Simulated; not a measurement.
# Optical spectrum of PbF2 (Fluorocronite), level by level

How far do the settings move the optical read-outs of PbF2 (Fluorocronite)? The cell comes from an older database entry, whose edges can differ from later determinations, mostly by under a per cent.

Program: an electronic-structure code. Level of theory: DFT, PBE, plane-wave PAW, default files, scalar-relativistic, independent-particle optical response without local fields. Results are calculated unless marked as measured.

Report form: the programs' logs are mostly left out.

The database entry behind the starting cell differs from later determinations by our own check (0.1 to 0.3 % short, probably kX units), so it need not match the best structure at ambient conditions.

**1. Set-up**

Symmetry: Fm-3m, No. 225, cubic system. The conventional cell has a = 5.927 Å, b = 5.927 Å, c = 5.927 Å, α = 90.00°, β = 90.00°, γ = 90.00°. Nearest to Pb lie 8 F at 2.57 Å. F has 4 Pb at 2.57 Å nearest. Farther neighbours and most contacts between anions are not listed.

**2. Spectrum**

The spectrum is a sum over vertical transitions between filled and empty bands at the fixed density, so many empty bands are needed.

input.yaml

```yaml
crystal:
  lattice:
    - [0.0, 2.96366, 2.96366]
    - [2.96366, 0.0, 2.96366]
    - [2.96366, 2.96366, 0.0]
  atoms:
    - { symbol: Pb, position: [0.0, 0.0, 0.0] }
    - { symbol: F, position: [0.75, 0.75, 0.75] }
    - { symbol: F, position: [0.25, 0.25, 0.25] }
kpoints:
  mp_grid: { grid: [7, 7, 7] }
scf:
  occupations: { method: fixed }
hamiltonian:
  xc: pbe
  pseudopotentials: { kind: paw }
output:
  optics:
    e_range: [0, 22]
    de: 0.05
    sigma: 0.1
    nscf_kmesh: { grid: [10, 10, 10] }
    bands: { spectra_wanted_up_to: 22 }
```

Started as:

```bash
$ dft run input.yaml --threads 4 --pin off --max-ram 8192MiB --backend cpu --events-out ev --progress --plain --runs-dir out
```

Run time: 6.6 s. Hardware: 4 threads of Arm Neoverse V2, shared host; peak memory 0.73 GiB; 24 s of CPU time.

Numbers from this step:

| Quantity | Value |
| --- | --- |
| electronic dielectric constant ε∞, mean over x, y and z (by symmetry where fewer were run) | 3.722 |
| absorption onset, first axis (α over 10⁴ cm⁻¹, or the direct gap if that lies higher) | 4.565 eV |
| main peak of Im epsilon, first axis | 7.835 eV |
| least direct gap on the mesh | 4.565 eV |
| bands summed | 42 |
| spectra valid up to | 34.35 eV |
| program's estimate of the k-sum error in Im epsilon | 0.06 % |
| electrons in the f-sum | 19.73 |

The Im ε, any direction has structure finer than the step of the table below, so its rows give means over 0.5 eV, whole bins alone (the curve runs from 0 to 22 eV). Peaks (eV: height): 5.40: 7.41, 7.15: 6.57, 7.85: 8.06, 9.45: 5.26, 10.95: 2.76, 13.10: 1.79, 19.60: 1.70.

The Im ε, any direction by photon energy; means over each step:

```csv
photon energy (eV),"Im ε, any direction"
4.0,0
4.5,0.249
5.0,2.34
5.5,6.26
6.0,2.49
6.5,3.51
7.0,5.22
7.5,4.21
8.0,6.11
8.5,2.49
9.0,1.85
9.5,4.32
10.0,1.83
10.5,1.48
11.0,2.21
11.5,1.16
12.0,0.745
12.5,0.813
13.0,1.60
13.5,1.19
14.0,1.04
14.5,0.434
15.0,0.301
15.5,0.250
16.0,0.707
16.5,1.22
17.0,1.52
17.5,1.47
18.0,1.26
18.5,1.19
19.0,1.31
19.5,1.56
20.0,1.00
20.5,0.520
21.0,0.630
21.5,1.33
```

**3. Sum at the mesh points, 9×9×9**

Without k·p interpolation the sum runs over the mesh points alone, as most programs do it; it is cheaper and noisier.

Changes to input.yaml since step 2:

```diff
@@ -21,3 +21,4 @@
     sigma: 0.1
-    nscf_kmesh: { grid: [10, 10, 10] }
+    nscf_kmesh: { grid: [9, 9, 9] }
+    kdotp_interpolation: "off"
     bands: { spectra_wanted_up_to: 22 }
```

Elapsed: 2.9 s, on 4 threads; peak memory 0.36 GiB.

Numbers from this step:

| Property | Result |
| --- | --- |
| electronic dielectric constant ε∞, mean over x, y and z (by symmetry where fewer were run) | 3.724 |
| centre of weight of the strongest loss peak in the window | 14.21 eV |
| least direct gap on the mesh | 4.632 eV |
| spectra valid up to | 34.42 eV |
| electrons in the f-sum | 19.74 |

The sum runs over mesh points 0.20 Å⁻¹ apart with no interpolation, so peaks are partly noise of the mesh and static values carry its error.

The Im ε has structure finer than the step of the table below, so its rows give means over 1 eV, whole bins alone (the curve runs from 0 to 22 eV). Peaks (eV: height): base run 5.4: 7.41, 7.2: 6.57, 7.8: 8.06, 9.4: 5.26, 10.9: 2.76, 13.1: 1.79, 19.6: 1.70; sum at the mesh points, 9×9×9 5.3: 8.85, 5.7: 5.98, 6.3: 5.21, 6.8: 6.47, 7.5: 4.97, 7.8: 7.98, 9.4: 5.73.

The runs together. Im ε against photon energy; means over each step:

| photon energy (eV) | base run | sum at the mesh points, 9×9×9 |
| --- | --- | --- |
| 3 | 0 | 0 |
| 4 | 0.00275 | 0.00221 |
| 5 | 3.00 | 3.06 |
| 6 | 3.48 | 3.57 |
| 7 | 4.60 | 4.40 |
| 8 | 4.92 | 4.94 |
| 9 | 2.50 | 2.57 |
| 10 | 2.37 | 2.38 |
| 11 | 1.76 | 1.74 |
| 12 | 0.775 | 0.750 |
| 13 | 1.37 | 1.38 |
| 14 | 0.917 | 0.906 |
| 15 | 0.302 | 0.326 |
| 16 | 0.691 | 0.708 |
| 17 | 1.48 | 1.46 |
| 18 | 1.30 | 1.30 |
| 19 | 1.31 | 1.27 |
| 20 | 1.04 | 1.05 |
| 21 | 0.732 | 0.739 |

ε∞ stays at 3.72 and the least direct gap goes from 4.57 to 4.63 eV, in 44 % of the base run's time.

**4. Norm-conserving files**

Norm-conserving potentials need a higher cutoff and treat the core region otherwise than PAW, so they check the potentials.

This step: DFT, PBE, plane waves, norm-conserving files, scalar-relativistic, independent-particle optical response without local fields.

input.yaml, the sections that differ from step 3:

```yaml
hamiltonian:
  xc: pbe
  pseudopotentials: { kind: nc }
output:
  optics:
    e_range: [0, 22]
    de: 0.05
    sigma: 0.1
    nscf_kmesh: { grid: [10, 10, 10] }
    bands: { spectra_wanted_up_to: 22 }
# crystal, kpoints, scf: as in step 3
```

Elapsed: 23 s, on 4 threads; peak memory 1.1 GiB.

This step gave:

* electronic dielectric constant ε∞, mean over x, y and z (by symmetry where fewer were run): 3.729
* absorption onset, first axis (α over 10⁴ cm⁻¹, or the direct gap if that lies higher): 4.566 eV
* main peak of Im epsilon, first axis: 7.840 eV
* least direct gap on the mesh: 4.566 eV
* bands summed: 43
* spectra valid up to: 34.58 eV
* program's estimate of the k-sum error in Im epsilon: 0.08 %
* electrons in the f-sum: 20.44

The Im ε has structure finer than the step of the table below, so its rows give means over 1 eV, whole bins alone (the curve runs from 0 to 22 eV). Peaks (eV: height): base run 5.4: 7.41, 7.2: 6.57, 7.8: 8.06, 9.4: 5.26, 10.9: 2.76, 13.1: 1.79, 19.6: 1.70; norm-conserving files 5.4: 7.39, 7.2: 6.53, 7.8: 8.06, 9.4: 5.26, 11.0: 2.76, 13.1: 1.79, 19.6: 1.72.

The runs together. Table of Im ε by photon energy; means over each step:

```csv
photon energy (eV),base run,norm-conserving files
3,0,0
4,0.00275,0.00266
5,3.00,2.99
6,3.48,3.47
7,4.60,4.58
8,4.92,4.91
9,2.50,2.49
10,2.37,2.37
11,1.76,1.75
12,0.775,0.776
13,1.37,1.37
14,0.917,0.919
15,0.302,0.301
16,0.691,0.697
17,1.48,1.47
18,1.30,1.29
19,1.31,1.30
20,1.04,1.05
21,0.732,0.735
```

ε∞ hardly moves (3.722 to 3.729), the least direct gap stays at 4.57 eV, the onset stays at 4.57 eV and the main peak hardly moves (7.835 to 7.840 eV), at 3.5 times the base run's time.

**5. All-electron LAPW**

The same functional with all electrons and no frozen core.

This step: DFT, PBE, all-electron LAPW, scalar-relativistic, independent-particle optical response without local fields.

Changes to input.yaml since step 4:

```diff
@@ -15,3 +15,3 @@
   xc: pbe
-  pseudopotentials: { kind: nc }
+  pseudopotentials: { kind: all_electron, lapw: {} }
 output:
```

Run time: 18 s. Hardware: 4 threads; peak memory 0.54 GiB; 71 s of CPU time.

This step gave:

- electronic dielectric constant ε∞, mean over x, y and z (by symmetry where fewer were run): 3.682
- centre of weight of the strongest loss peak in the window: 14.30 eV
- least direct gap on the mesh: 4.559 eV
- bands summed: 71
- spectra valid up to: 45.85 eV
- electrons in the f-sum: 24.66

The sum runs over mesh points 0.18 Å⁻¹ apart with no interpolation, so peaks are partly noise of the mesh and static values carry its error.

The Im ε has structure finer than the step of the table below, so its rows give means over 0.5 eV, whole bins alone (the curve runs from 0 to 22 eV). Peaks (eV: height): base run 5.40: 7.41, 7.15: 6.57, 7.85: 8.06, 9.45: 5.26, 10.95: 2.76, 13.10: 1.79, 19.60: 1.70; all-electron LAPW 5.45: 7.51, 6.70: 4.63, 7.10: 6.94, 7.80: 8.10, 9.45: 5.62, 11.00: 2.68, 17.50: 1.78.

The runs together. The Im ε by photon energy; means over each step:

```csv
photon energy (eV),base run,all-electron LAPW
4.0,0,0
4.5,0.249,0.276
5.0,2.34,2.49
5.5,6.26,6.17
6.0,2.49,2.42
6.5,3.51,3.67
7.0,5.22,5.19
7.5,4.21,4.16
8.0,6.11,6.06
8.5,2.49,2.38
9.0,1.85,1.94
9.5,4.32,4.31
10.0,1.83,1.88
10.5,1.48,1.42
11.0,2.21,2.19
11.5,1.16,1.21
12.0,0.745,0.729
12.5,0.813,0.830
13.0,1.60,1.56
13.5,1.19,1.24
14.0,1.04,1.07
14.5,0.434,0.373
15.0,0.301,0.317
15.5,0.250,0.265
16.0,0.707,0.735
16.5,1.22,1.21
17.0,1.52,1.46
17.5,1.47,1.49
18.0,1.26,1.26
18.5,1.19,1.23
19.0,1.31,1.32
19.5,1.56,1.51
20.0,1.00,0.995
20.5,0.520,0.545
21.0,0.630,0.576
21.5,1.33,1.34
```

ε∞ goes from 3.72 to 3.68 and the least direct gap hardly moves (4.565 to 4.559 eV), at 2.8 times the base run's time. This run lacks the estimate for the higher bands; the summed bands alone gave 3.63 in the other. Part of this change is the error of a sum at mesh points without interpolation, not the method.

**6. The ladder**

Times are for 4 threads of Arm Neoverse V2, shared host. The runs compared:

| no. | run | electronic dielectric constant ε∞, mean over x, y and z (by symmetry where fewer were run) | least direct gap on the mesh (eV) | time | memory (GiB) |
| --- | --- | --- | --- | --- | --- |
| 1 | spectrum | 3.722 | 4.565 | 6.6 s | 0.73 |
| 2 | sum at the mesh points, 9×9×9 (k not converged) | 3.724 | 4.632 | 2.9 s | 0.36 |
| 3 | norm-conserving files | 3.729 | 4.566 | 23 s | 1.1 |
| 4 | all-electron LAPW (k not converged) | 3.682 | 4.559 | 18 s | 0.54 |

**7. What came out**

| Property | Result |
| --- | --- |
| electronic dielectric constant ε∞, mean over x, y and z (by symmetry where fewer were run) (independent particles) | 3.72 |
| absorption onset, first axis (α over 10⁴ cm⁻¹, or the direct gap if that lies higher) | 4.57 eV |
| main peak of Im epsilon, first axis | 7.83 eV |

ε∞ moves most in “all-electron LAPW, against the summed bands alone” (+1 %, partly through the sum over k). It changes by under 1 % in “norm-conserving files” and “sum at the mesh points, 9×9×9”. Lines 0.1 eV wide carry a tail of absorption under the direct gap, past the threshold already at 4.52 eV. Excitons and phonon-assisted transitions are missing, and so are local fields; PBE gaps are as a rule too small, which pulls the onset down and ε∞ up, while the missing spin-orbit coupling works the other way with such heavy atoms. In the base run ε includes the program's bounded estimate of what the bands above those summed add. Spin-orbit coupling is left out although heavy atoms are present.

[Logs are printed without paths, hosts, clocks, repeated set-up lines and the standing remarks that a program may print on its own settings, such as how far it seeks lower states.]

[Hosts, paths, dates, database ids (printed as entryN), source tags and the programs' standing remarks are cut or masked in the printed files.]
